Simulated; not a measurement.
# CdS (F-43m):V_S-Al_Cd, thermodynamic levels from a 54-atom cell, part 2 of 2

Wanted: the transition levels of a complex in CdS (F-43m), from a cell of 54 host atoms with 1 site emptied and Al put on another atom's site.

Place-levels on r2SCAN runs: charge-transition levels and formation energies with image-charge correction and potential alignment at the atomic sites; PAW set soft_1.

So far: Starting point; The runs of each charge state; Placing the levels, r2SCAN.

## 3. Placing the levels, r2SCAN (continued)

Levels between the charges placed, in eV above the valence top:

```
        gap (eV)  (+3/+2)  (+2/+1)  (+1/0)  (0/−1)
r2SCAN      1.54     0.95     0.55    1.75    1.72
```

Corrections by state:

| charge | moment (μB) | image terms and alignment (eV) | band filling (eV) | ε used | over the lowest of its charge, as the program ranks them, band filling apart (eV) |
| --- | --- | --- | --- | --- | --- |
| +3 | 0.0 | 0.609 | - | 10.34 | 0.000 |
| +2 | 1.0 | 0.067 | - | 10.34 | 0.000 |
| +1 | 0.0 | -0.104 | - | 10.34 | 0.000 |
| 0 | 1.0 | 0.000 | - | - | 0.000 |
| −1 | 0.0 | 0.431 | - | 10.34 | 0.000 |
| +3 | 2.0 | 0.191 | - | 10.34 | 1.526 |
| +1 | 2.0 | -0.080 | - | 10.34 | 1.501 |
| −1 | 2.0 | 0.410 | - | 10.34 | 0.646 |

The charged structures listed were also run neutral, and place-levels reads from each pair, by the potential or the spins, how wide the charge is by which they differ; that can be the carrier of either run.

```
charge  rms radius (Å)  spread where it is widest against the cell (Å)  wide from (Å)  reading
    +3             4.2                                            2.41           1.76     wide
    +2             4.2                                            2.45           1.76     wide
    +1             4.5                                            2.60           1.76     wide
    −1             1.9                                            1.24           1.76   narrow
```

The neutral runs of these pairs need not share the spin of the lowest neutral state, and very wide values only mean spread over the cell.

From the program's caveats on the states, each cut to its opening words:

- charge +3, +2 (1 μB): it parts from the run at its places by a charge that spreads by about 2.4 Å along one vector (1.8 Å or more is wide), by its potential at epsilon 6.49, taken [...]
- charge +2 (1 μB), 0 (1 μB), +3 (2 μB), +1 (2 μB), −1 (2 μB): flagged: stability check not made
- charge +1: it parts from the run at its places by a charge that spreads by about 2.6 Å along one vector (1.8 Å or more is wide), by its potential at epsilon 6.49, taken [...]
- charge +1: the far atoms show a dipole or second moment of the defect's charge, for which the correction takes or leaves out 0.074 eV: further moments aren't read, and [...]
- charge +1: its displacements don't fall off away from the defect: farther atoms stand 0.053 Å off the host's places
- charge 0 (1 μB): its sublattices stand up to 0.0179 Å off the host's, which by the two runs' forces adds about -0.03 eV to its energy against the host's, and moves the band [...]
- charge 0 (1 μB): its displacements don't fall off away from the defect: farther atoms stand 0.052 Å off the host's places
- charge −1: the far atoms show a dipole or second moment of the defect's charge, for which the correction takes or leaves out 0.103 eV: further moments aren't read, and [...]
- charge −1: its sublattices stand up to 0.0131 Å off the host's, which by the two runs' forces adds about -0.02 eV to its energy against the host's, and moves the band [...]
- charge −1: its displacements don't fall off away from the defect: farther atoms stand 0.087 Å off the host's places
- charge +3 (2 μB): it parts from the run at its places by a charge that spreads by about 3.1 Å along one vector (1.8 Å or more is wide), by its potential at epsilon 6.49, taken [...]
- charge +3 (2 μB): its moments are held at its close (magnetization.spin_locking), by a field of 0.761 eV a Bohr magneton, and its energy and levels are of the state that this [...]
- charge +1 (2 μB): its moments are held at its close (magnetization.spin_locking), by a field of 0.436 eV a Bohr magneton, and its energy and levels are of the state that this [...]
- charge −1 (2 μB): it parts from the run at its places by a charge that spreads by about 2.7 Å along one vector (1.8 Å or more is wide), by its potential at epsilon 6.49, taken [...]

The host's formation energy from the elements is -0.806 eV per atom; it sets how far the chemical potentials can move.

Limit set by the element alone; other compounds of these elements are not counted. Chemical potentials from the elements' reference states: Cd 0.00 eV, S -1.61 eV, Al 0.00 eV. Formation energies (Cd-rich), with the Fermi level at the valence top and at the conduction bottom (gap 1.54 eV):

```csv
charge,at valence top (eV),at conduction bottom (eV),correction included (eV)
+3,-1.44,3.17,0.61
+2,-0.48,2.59,0.07
+1,0.07,1.60,-0.10
0,1.82,1.82,0.00
−1,3.54,2.00,0.43
```

| Fermi level (eV) | lowest formation energy (eV) |
| --- | --- |
| 0.00 | -1.44 |
| 0.14 | -1.02 |
| 0.28 | -0.60 |
| 0.42 | -0.18 |
| 0.56 | 0.24 |
| 0.70 | 0.66 |
| 0.84 | 0.91 |
| 0.98 | 1.05 |
| 1.12 | 1.18 |
| 1.26 | 1.32 |
| 1.40 | 1.46 |
| 1.54 | 1.60 |

Limit set by the element alone; other compounds of these elements are not counted. Chemical potentials from the elements' reference states: S 0.00 eV, Cd -1.61 eV, Al 0.00 eV. Formation energies (S-rich), with the Fermi level at the valence top and at the conduction bottom (gap 1.54 eV):

```
charge  at valence top (eV)  at conduction bottom (eV)  correction included (eV)
    +3                -1.44                       3.17                      0.61
    +2                -0.48                       2.59                      0.07
    +1                 0.07                       1.60                     -0.10
     0                 1.82                       1.82                      0.00
    −1                 3.54                       2.00                      0.43
```

```
Fermi level (eV)  lowest formation energy (eV)
            0.00                         -1.44
            0.14                         -1.02
            0.28                         -0.60
            0.42                         -0.18
            0.56                          0.24
            0.70                          0.66
            0.84                          0.91
            0.98                          1.05
            1.12                          1.18
            1.26                          1.32
            1.40                          1.46
            1.54                          1.60
```

## 4. Effect of the sampling

The relaxations' own energies give the levels at their sampling, for comparison.

The input, levels.relax_mesh.yaml:

```yaml
host:
  run: host.relax.run
states: [qm1.relax.run, qm1_M2.relax.run, q0_M1.relax.run, qp1.relax.run, qp1_M2.relax.run, qp2_M1.relax.run, qp3.relax.run, qp3_M2.relax.run]
chemical_potentials:
  S:
    energy: -905.804739
    dataset: "<sha256 of the dataset>"
  Cd:
    energy: -8268.253598
    dataset: "<sha256 of the dataset>"
  Al:
    energy: -540.418346
    dataset: <sha256 of the dataset>
```

Started as:

```bash
> dft place-levels levels.relax_mesh.yaml -- --threads 32 --pin off --max-ram 56524MiB --backend cuda --max-vram 78GiB
```

The log of the run:

```text
[...]
(+1/0) 1.705 eV above the valence edge, in the conduction band
(0/-1) 1.854 eV above the valence edge, in the conduction band
[...]
formation energy of charge +3: +0.091 eV with the Fermi level at the valence edge
formation energy of charge +2: +0.923 eV with the Fermi level at the valence edge
formation energy of charge +1: +1.167 eV with the Fermi level at the valence edge
formation energy of charge 0: +2.872 eV with the Fermi level at the valence edge
formation energy of charge -1: +4.726 eV with the Fermi level at the valence edge
  edges by r2scan, gap 1.518 eV; the host is sampled to repeats of 12.47 Å
[... the lines on each state left out ...]
```

The job ended after 0.19 s (32 threads of Arm Neoverse V2, shared host).

Levels between neighbouring charges, in eV above the valence top:

|  | gap (eV) | (+3/+2) | (+2/+1) | (+1/0) | (0/−1) |
| --- | --- | --- | --- | --- | --- |
| one point at (¼, ¼, ¼) | 1.52 | 0.83 | 0.24 | 1.71 | 1.85 |
| a 2×2×2 shifted mesh | 1.54 | 0.95 | 0.55 | 1.75 | 1.72 |

Going from one point at (¼, ¼, ¼) to a 2×2×2 shifted mesh moves the levels that carry no band-filling term by up to 0.31 eV and formation energies against the elements by up to 0.56 eV.

## 5. Summary of results

| Quantity | Value |
| --- | --- |
| gap of the host | 1.54 eV (r2SCAN) |
| level (plus 3/plus 2) | 0.95 eV above the valence top, not a change between lowest states |
| level (plus 2/plus 1) | 0.55 eV above the valence top, not a change between lowest states |
| level (plus 1/0) | 1.75 eV above the valence top, past the conduction bottom, not a change between lowest states |
| level (0/minus 1) | 1.72 eV above the valence top, past the conduction bottom, not a change between lowest states |
| level (plus 3/plus 1) | 0.75 eV above the valence top |
| lowest of the charges placed, just above the valence top (0.02 eV) | +3 |
| lowest of the charges placed, just below the conduction bottom (0.02 eV) | +1 |
| lowest formation energy at mid-gap of the charges run, Cd-rich | 0.84 eV |
| lowest formation energy at mid-gap of the charges run, S-rich | 0.84 eV |

**Reading.** Of the charges placed (−1, 0, +1, +2 and +3), the lowest changes at 0.75 eV (+3/+1) above the valence top, in a gap of 1.54 eV. (+3/+1) passes over charge +2, which lies 0.20 eV above the two there; a lower structure or spin state of it, if missed, would change that. Charges above +3 were not placed, so these runs say nothing of levels that involve them. States placed: +3 at 0 μB and 2 μB; +2 at 1 μB; +1 at 0 μB and 2 μB; 0 at 1 μB; −1 at 0 μB and 2 μB. Other spin states or structures, where not listed, weren't placed. Al is taken at its element; compounds, which aren't counted here, bound the chemical potentials and would shift these formation energies. Going from one point at (¼, ¼, ¼) to a 2×2×2 shifted mesh moves the levels that carry no band-filling term by up to 0.31 eV and formation energies against the elements by up to 0.56 eV. Keep in mind: r2SCAN makes the gap too small and tends to spread out bound carriers; spin–orbit coupling, which can matter with heavy atoms, is left out; force components of up to 0.21 eV/Å remain in a run at the final settings.

[Logs are printed without paths, hosts, clocks, repeated set-up lines and the standing remarks that a program may print on its own settings, such as how far it seeks lower states.]

[Hosts, paths, dates, database ids (printed as entryN), source tags and the programs' standing remarks are cut or masked in the printed files.]

[Where a table of states has a column of steps, it counts the stored structures, which are thinned; the runs took as many ionic steps or more.]

[A defect's name tells the site on which it was built; relaxed atoms can leave that site.]

[For some hosts the program warned that the k-mesh of the response run may be too coarse for force constants and the static dielectric constant; such warnings are not shown here.]
